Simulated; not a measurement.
# V_P (0) in a 64-atom cell of BP (F-43m), part 2 of 2

How does the lattice of BP (F-43m) respond to V_P at charge 0, and which states lie at the filling edge? The model is a cell of 64 host atoms with 1 P taken out.

Plane-wave PAW DFT, r2SCAN; relaxation and single points of a defect supercell.

So far: The structure; Relaxing the atoms, r2SCAN.

## 2. Relaxing the atoms, r2SCAN (continued)

Level of this step: plane-wave PAW DFT, r2SCAN; relaxation of all atoms of a defect supercell.

Step by step:

```
step  energy less that of the first step (eV)  largest force component (eV/Å)
   1                                   0.0000                          1.9841
   2                                  -1.6288                          0.8231
   3                                  -2.2060                          0.1884
   4                                  -2.2030                          0.2368
   5                                  -2.2154                          0.0281
   6                                  -2.2159                          0.0093
   7                                  -2.2159                          0.0033
```

Relaxation step 4 was tried and not accepted.

The atoms that moved most (Å, from the sites as typed, ahead of the random displacement, the mean shift of all atoms taken out):

```
atom      dx      dy      dz  length
 B11  -0.127   0.109   0.127   0.210
 B56   0.126   0.108  -0.126   0.208
 B18  -0.113  -0.115  -0.114   0.197
 B33   0.114  -0.115   0.113   0.197
 P20   0.014   0.020   0.013   0.028
 P36  -0.013   0.020  -0.014   0.027
  P7  -0.016   0.016  -0.012   0.026
 P22   0.016   0.016   0.011   0.026
```

The largest force component ends at 0.0033 eV/Å, within the tolerance of 0.01 eV/Å. The energy fell by 2.22 eV, counted from the randomly displaced start.

Neighbours of the ideal centre at the end:

```
atom  distance (Å)
 B33         2.156
 B18         2.159
 B11         2.175
 B56         2.180
  P7         3.180
  P6         3.182
 P37         3.184
 P22         3.186
 P36         3.187
 P20         3.191
 P14         3.196
 P13         3.198
 P45         3.199
 P30         3.202
  P5         3.209
 P52         3.216
```

## 3. Single point

The relaxed structure is kept and the sampling changed to a 2×2×2 shifted mesh. This run also reports how far each state near the gap is spread, and the spin density at the nuclei.

The sampling is now a 2×2×2 shifted mesh.

File q0_M1.point/input.yaml:

```yaml
crystal:
  checkpoint: "../q0_M1.relax_smeared.run"
  host: checkpoint
basis:
  ecutwfc: 500
  xc_grid: 2
hamiltonian:
  xc: r2scan
kpoints:
  mp_grid: { grid: [2, 2, 2], shift: [0.5, 0.5, 0.5] }
magnetization:
  spin_polarized: true
  initial_magnetization: 1
  spin_locking: { lock_magnetization: hard }
scf:
  occupations: { method: fermi_dirac, width: 0.01 }
  max_iter: 60
output:
  forces: true
  eigenvalues: true
  charged_corrections:
    epsilon: 9.31
    static_epsilon: 9.42
    defect_position: [0.375, 0.375, 0.375]
  eigenstates: { localisation: true }
  populations: true
  efg: {}
  band_densities: [{ bands: [v1, v1] }, { bands: [c1, c1] }]
  write_density: true
  write_potential: true
  volumetric_format: npy
checkpoint:
  read: "../q0_M1.relax_smeared.run"
  write: "../q0_M1.point.run"
  compress: false
  write_wavefunctions: false
  write_every: 100000
```

Run with:

```
$ dft run input.yaml --threads 4 --pin off --max-ram 9420MiB --backend cpu --events-out ev --progress --plain --runs-dir out
```

Numbers of over 12 decimals in the logs are rounded to 6 here.

The program printed:

```text
[...]
Warning: the atoms were moved onto the symmetric positions of the space group found under crystal.symmetry.tolerance 1.0e-5 (fractional; [...]
[...]
Warning: checkpoint.read: the run can stay near the saved state's solution: 50 site(s) moved relative to the saved geometry (max |Δs| = 5.879e-6 fractional); [...]
crystal.checkpoint: the structure is that of <dir>, a `relax` run, at its step 7: its result, under r2scan at a charge of 0 e; 63 atoms read, 0 with a starting moment; crystal.structure_sha256 for this input is
[...]
Crystal: 63 atoms, lattice volume = 746.904 Å³
Basis set: ecut = 500 eV, 18949 PW (Γ), exchange–correlation on 144×144×144 points (8 copies of the dense FFT grid, shifted against one another)
Bands: 189, of which v1, the nominal top of the filled ones, is band 126 counted from 1 (125 counted from 0)
Symmetry: 2 space group operations
[...]
k-points: 3 of 8 (time reversal used)
[...]
Starting moments: Σ|m| = 1 μB on 63 of 63 sites; this step starts from the density that it was given
[...]
SCF iter  14: F=-28568.840190 eV  HF=-28568.840190 eV  |F-HF|=1.47e-8  |Δ(HF+E_count)|=   5.62e-8  Δρ=5.34e-7 (↑4.98e-7 ↓5.34e-7)  dr2=4.87e-9  dr2_τ=4.84e-11  dr2_m=1.55e-10  M=1.000 μB ∫|m|=1.240 μB  ethr=6.50e-12  ⟨swp⟩=9.8  Hψ=6004  notcnv=0
SCF 1 converged in 14 iterations: F = -28568.840190 eV  dr2 = 4.87e-9
[...]
this state was not tested for a lower state beside it, because the mixer in use, unlike msr1, does not test its closes by its own steps (another_mixer; see scf.mixing.algorithm and scf.lower_state_search)
SCF converged after 14 iterations
Magnetization: 1.0000 μB (126.0000 up, 125.0000 down)
Absolute magnetization: 1.2446 μB (∫|ρ↑−ρ↓|, with the PAW one-centre terms)
[...]
Per-site moments (μB) at R_I (Å): [(-0.000905067, 0.810350), (0.00351156, 0.807564), (0.00351156, 0.807564), [... 60 left out ...]
Free energy (F): -28568.840190 eV
[...]
Internal energy: -28568.840190 eV  (E = F + TS)
E sigma→0 (E₀):  -28568.840190 eV
Fermi energy:    9.967914 (↑ 9.967919, ↓ 9.543933) eV
[...]
--- Forces (eV/Å), atoms counted from 1 ---
  atom   1  B     -0.00387652     0.02934299     0.00387652
  atom   2  B     -0.03637685     0.02097722    -0.00506924
  [... 3 atoms left out ...]
  atom   6  P     -0.02858490    -0.09524603    -0.18072994
  atom   7  P      0.18072994    -0.09524603     0.02858490
  [... 3 atoms left out ...]
  atom  11  B      0.26420155    -0.03620365    -0.26420155
  [... 6 atoms left out ...]
  atom  18  B      0.15967593     0.24787240     0.16113988
  [... 1 atom left out ...]
  atom  20  P     -0.04046888    -0.27468881    -0.04123968
  [... 1 atom left out ...]
  atom  22  P     -0.17914152    -0.09504244    -0.02937639
  [... 10 atoms left out ...]
  atom  33  B     -0.16113988     0.24787240    -0.15967593
  [... 2 atoms left out ...]
  atom  36  P      0.04123968    -0.27468881     0.04046888
  atom  37  P      0.02937639    -0.09504244     0.17914152
  [... 18 atoms left out ...]
  atom  56  B     -0.25953813    -0.03256570     0.25953813
  [... 7 atoms left out ...]
  max |Σ_I F_I| component: 1.48e-3 eV/Å
--- PAW observables at the nuclei: V_zz in 10²¹ V/m², potentials from the cell's mean, atoms counted from 1 ---
  [... 10 lines on atoms farther from the defect left out ...]
  atom   6  P  V_zz =    +1.177538   η = 0.5306   by run symmetry: allowed
            electrostatic potential = -1494.812482 V   contact ρ = 15990.415546 e/Å³   contact ρ_s (e/Å³): all electrons -0.043082, valence -0.033622
  atom   7  P  V_zz =    +1.177538   η = 0.5306   by run symmetry: allowed
[...]
atom  11  B  V_zz =    +1.677845   η = 0.0345   by run symmetry: allowed
[...]
atom  18  B  V_zz =    +1.721529   η = 0.0044   by run symmetry: allowed
[...]
atom  20  P  V_zz =    +1.214415   η = 0.4468   by run symmetry: allowed
[...]
atom  22  P  V_zz =    +1.177231   η = 0.5338   by run symmetry: allowed
[...]
atom  33  B  V_zz =    +1.721529   η = 0.0044   by run symmetry: allowed
[...]
atom  36  P  V_zz =    +1.214415   η = 0.4468   by run symmetry: allowed
[...]
atom  37  P  V_zz =    +1.177231   η = 0.5338   by run symmetry: allowed
[...]
atom  56  B  V_zz =    +1.675335   η = 0.0347   by run symmetry: allowed
[...]
--- Band table (eV; the first three rows and the last of 6) ---
[...]
[... further k-points left out ...]
--- Löwdin populations: 63 sites ---
  site symbol       q [e]    m [muB]
     0      B      3.6785    -0.0014
     1      B      3.6876     0.0069
  [... 3 atoms left out ...]
     5      P      4.2207    -0.0107
     6      P      4.2207    -0.0107
  [... 3 atoms left out ...]
    10      B      3.6001     0.2254
  [... 6 atoms left out ...]
    17      B      3.5889     0.2034
  [... 1 atom left out ...]
    19      P      4.2236    -0.0108
  [... 1 atom left out ...]
    21      P      4.2206    -0.0107
  [... 10 atoms left out ...]
    32      B      3.5889     0.2034
  [... 2 atoms left out ...]
    35      P      4.2236    -0.0108
    36      P      4.2206    -0.0107
  [... 18 atoms left out ...]
    55      B      3.6003     0.2239
  [... 7 atoms left out ...]
  spilling = 0.008864 (of n_electrons = 251.000000)
--- Band densities, each state counted as filled ---
  window                                       electrons  max residual (eV)  cut levels
  bands: [v1, v1]                    1.000000 + 1.000000             3.2e-4           0
  bands: [c1, c1]                    1.000000 + 1.000000             4.7e-4           0
```

It took 3.4 min on 4 threads of Arm Neoverse V1, shared host; peak memory 3.9 GiB.

Reading the cycles: dr2 is the Hartree energy of the density residual (eV), the measure of convergence; HF is the Harris–Foulkes estimate of the energy, which meets the free energy F at convergence.

Under r2SCAN at a 2×2×2 shifted mesh the largest force component on this structure is 0.32 eV/Å, so it isn't at rest in these settings.

From eigenstates.tsv, first k-point; energies on the run's zero. The participation number counts the atoms that a state is spread over, of 63; bands count from 0.

```
spin  band  energy (eV)  occupation  participation  largest share on  share
down   119        7.522        1.00           45.6               P63   0.05
down   120        7.533        1.00           45.7               P63   0.05
down   121        7.699        1.00           54.3               B17   0.03
down   122        8.272        1.00           58.0                B4   0.03
down   123        8.301        1.00           57.7                B2   0.03
down   124        8.826        1.00           12.9               B11   0.15
down   125       10.251        0.00            6.7               B56   0.37
down   126       10.770        0.00           10.9               B11   0.27
down   127       10.784        0.00           11.5               B18   0.20
down   128       10.934        0.00           56.0               B18   0.04
down   129       10.945        0.00           58.3               B11   0.04
  up   120        7.510        1.00           44.9               P63   0.05
  up   121        7.693        1.00           54.2               B17   0.03
  up   122        8.238        1.00           57.0                B4   0.03
  up   123        8.269        1.00           56.9                B2   0.03
  up   124        8.430        1.00           13.7               B11   0.15
  up   125        9.688        1.00            5.4               B56   0.41
  up   126       10.227        0.00            7.9               B11   0.32
  up   127       10.277        0.00            7.6               B18   0.25
  up   128       10.906        0.00           59.5               P61   0.02
  up   129       10.920        0.00           59.5               P60   0.02
  up   130       10.999        0.00           58.4                B1   0.03
```

Under r2SCAN at the first k-point of a 2×2×2 shifted mesh, the highest filled state is spin up, spread over 5 of 63 atoms, and the lowest empty one, 0.54 eV above it, is spin up, spread over 8 of 63 atoms.

Valence electrons by atom (Löwdin), nearest atoms first, with the excess over far atoms of the same element, which can also hold differences between inequivalent host sites (the log counts sites from 0):

```
atom  distance from the centre (Å)  electrons  excess
 B33                          2.16      3.589  -0.088
 B18                          2.16      3.589  -0.088
 B11                          2.18      3.600  -0.076
 B56                          2.18      3.600  -0.076
  P7                          3.18      4.221  -0.029
  P6                          3.18      4.221  -0.029
 P37                          3.18      4.221  -0.029
 P22                          3.19      4.221  -0.029
```

The largest moments in the atoms' spheres: B11 0.09, B56 0.09, B33 0.08, B18 0.08, B8 0.01, B10 0.01 μB.

Contact couplings A = (2/3) μ0 ge μB gN μN ρs / (2S h), for each element's most abundant magnetic isotope:

```
atom  isotope  distance from the centre (Å)  contact spin density (e/Å³)  A (MHz)
 P55      31P                          6.41                        0.280     75.1
 B56      11B                          2.18                        0.351     74.5
 B11      11B                          2.18                        0.350     74.5
 P31      31P                          6.40                        0.274     73.4
 P47      31P                          6.41                        0.274     73.4
 B18      11B                          2.16                        0.318     67.6
 B33      11B                          2.16                        0.318     67.6
  B8      11B                          4.95                       0.0728     15.5
 B59      11B                          4.96                       0.0725     15.4
  B9      11B                          4.95                       0.0708     15.1
```

Spin density in the ac plane at fractional y = 0.375, through the centre, with atoms of P within 0.45 Å of it.

Ten even steps from '0' (-0.29 × 1e-2 e/Å³) to '9' (1.39 × 1e-2 e/Å³), each cell a mean:
```
3321111111111111233321123
2221111111111111222221122
1111111111111111111111111
1221111111111111121111111
3221111111111111223221122
4321112111112211234321123
4421122111112211234321123
3321111111111111133321122
1111101112111001111111112
1110002322232100111111111
1210046643456410012111111
2110379854579841112211111
1111479853479852111111111
1112356521246642111111111
1112344310024432111111111
1112345310135532111111111
1112367632357742111111111
2111379854579841112111111
2210157754468620012111111
1110023433344200111111111
1111001222221001111111111
2211111111111111122221122
4321121111111211134321123
4421122111112211234421123
```
Columns run along a (9.1 Å), rows up along c (9.1 Å). Atoms in or near the plane, at fractional coordinates: P at (0.13, 0.13), P at (0.13, 0.62), P at (0.38, 0.88), P at (0.62, 0.13), P at (0.88, 0.38), P at (0.62, 0.62), P at (0.88, 0.88).

Valence density in the ac plane at fractional y = 0.375, through the centre, with atoms of P within 0.45 Å of it. It is the smooth field of the valence electrons, not physical close to the nuclei.

Values in e/Å³, 13 rows by 16 columns, each cell a mean:
```
0.23 0.13 0.12 0.18 0.40 0.59 0.57 0.50 0.22 0.12 0.12 0.18 0.40 0.59 0.57 0.50
0.21 0.06 0.05 0.13 0.47 0.45 0.27 0.60 0.21 0.06 0.05 0.13 0.47 0.45 0.27 0.59
0.23 0.14 0.13 0.18 0.38 0.58 0.58 0.49 0.23 0.14 0.13 0.18 0.38 0.57 0.57 0.48
0.35 0.51 0.52 0.42 0.25 0.19 0.18 0.22 0.35 0.51 0.51 0.41 0.24 0.18 0.18 0.21
0.47 0.49 0.32 0.58 0.22 0.06 0.05 0.13 0.47 0.47 0.33 0.58 0.22 0.07 0.05 0.13
0.42 0.60 0.54 0.52 0.19 0.06 0.05 0.12 0.40 0.58 0.55 0.54 0.23 0.10 0.09 0.16
0.27 0.27 0.26 0.21 0.12 0.06 0.05 0.09 0.18 0.25 0.27 0.27 0.31 0.40 0.41 0.34
0.21 0.07 0.06 0.06 0.06 0.05 0.04 0.06 0.06 0.06 0.06 0.14 0.46 0.55 0.42 0.58
0.22 0.08 0.06 0.07 0.06 0.05 0.05 0.06 0.07 0.06 0.06 0.14 0.45 0.55 0.45 0.58
0.27 0.29 0.29 0.23 0.13 0.06 0.06 0.10 0.20 0.28 0.29 0.27 0.30 0.37 0.38 0.33
0.43 0.59 0.52 0.54 0.20 0.06 0.05 0.13 0.42 0.58 0.52 0.54 0.22 0.09 0.08 0.15
0.46 0.50 0.34 0.58 0.22 0.07 0.05 0.13 0.47 0.48 0.36 0.58 0.21 0.07 0.05 0.13
0.33 0.48 0.50 0.40 0.25 0.20 0.19 0.22 0.34 0.48 0.50 0.40 0.25 0.20 0.19 0.22
```
Columns run along a (9.1 Å), rows up along c (9.1 Å). Atoms in or near the plane, at fractional coordinates: P at (0.13, 0.13), P at (0.13, 0.62), P at (0.38, 0.88), P at (0.62, 0.13), P at (0.88, 0.38), P at (0.62, 0.62), P at (0.88, 0.88).

Electrostatic potential energy in the ac plane at fractional y = 0.375, through the centre, with atoms of P within 0.45 Å of it. With pseudopotentials it is smooth inside the atoms' cores, unlike the true potential.

Ten even steps from '0' (-59 eV) to '9' (14 eV), each cell a mean:
```
9999999877789999999987789
9999999731268999999852148
9999999610048999999830027
9999999620158999999841037
9999999864579999999875568
9999999988899999999998889
9877789999999987789999999
8631379999999842258999999
8500158999999720038999999
8510169999999730048999999
9854689999999864578999999
9988899999999998899999999
9999999999999999999987789
9999999999999999999852148
9999999999999999999830027
9999999999999999999840037
9999999999999999999875468
9999999999999999999998889
9876789999999986789999999
8631379999999841258999999
8500158999999720038999999
8510269999999730048999999
9864689999999875579999999
9988899999999998899999999
```
Columns run along a (9.1 Å; values clipped at the 3rd and 97th percentile), rows up along c (9.1 Å). Atoms in or near the plane, at fractional coordinates: P at (0.13, 0.13), P at (0.13, 0.62), P at (0.38, 0.88), P at (0.62, 0.13), P at (0.88, 0.38), P at (0.62, 0.62), P at (0.88, 0.88).

From the caveats of place-levels on the r2SCAN run of this state at a 2×2×2 shifted mesh, each cut to its opening words:

- charge 0 (1 μB): flagged: stability check not made

## 4. Summary of results

```
charge                                                                 : 0
total moment                                                           : 1.00 μB, locked in the input
energy gained in the first finished relaxation of this state as set up : 2.22 eV, from the randomly displaced start
largest displacement from the ideal sites                              : 0.21 Å
atoms nearest to the centre                                            : B 2.16, B 2.16, B 2.18, B 2.18, P 3.18, P 3.18, P 3.18, P 3.19, P 3.19, P 3.19, P 3.20, P 3.20, P 3.20, P 3.20 Å
highest filled state at the first k-point                              : spin up, spread over 5 of 63 atoms
lowest empty state at the first k-point                                : 0.54 eV above it, spin up, spread over 8 of 63 atoms
```

**Reading.** At charge 0 the cell relaxes by 2.22 eV from its start (a figure that depends in part on that start) in its first finished relaxation; after the last one (r2SCAN) atoms stand up to 0.21 Å from the ideal sites; at the first k-point the highest filled state is spread over 5 of 63 atoms and the lowest empty one lies 0.54 eV above it. place-levels (r2SCAN) holds charge 0 at 1 μB. The energy fell by 2.216 eV from the randomly displaced start; against the sites as typed, B11 ends farthest off, by 0.21 Å, once the mean shift is taken out. Limits: r2SCAN makes the gap too small and tends to spread out bound carriers; force components of up to 0.32 eV/Å remain in a run at the final settings.

[Logs are printed without paths, hosts, clocks, repeated set-up lines and the standing remarks that a program may print on its own settings, such as how far it seeks lower states.]

[Hosts, paths, dates, database ids (printed as entryN), source tags and the programs' standing remarks are cut or masked in the printed files.]

[A defect's name tells the site on which it was built; relaxed atoms can leave that site.]

[For some hosts the program warned that the k-mesh of the response run may be too coarse for force constants and the static dielectric constant; such warnings are not shown here.]
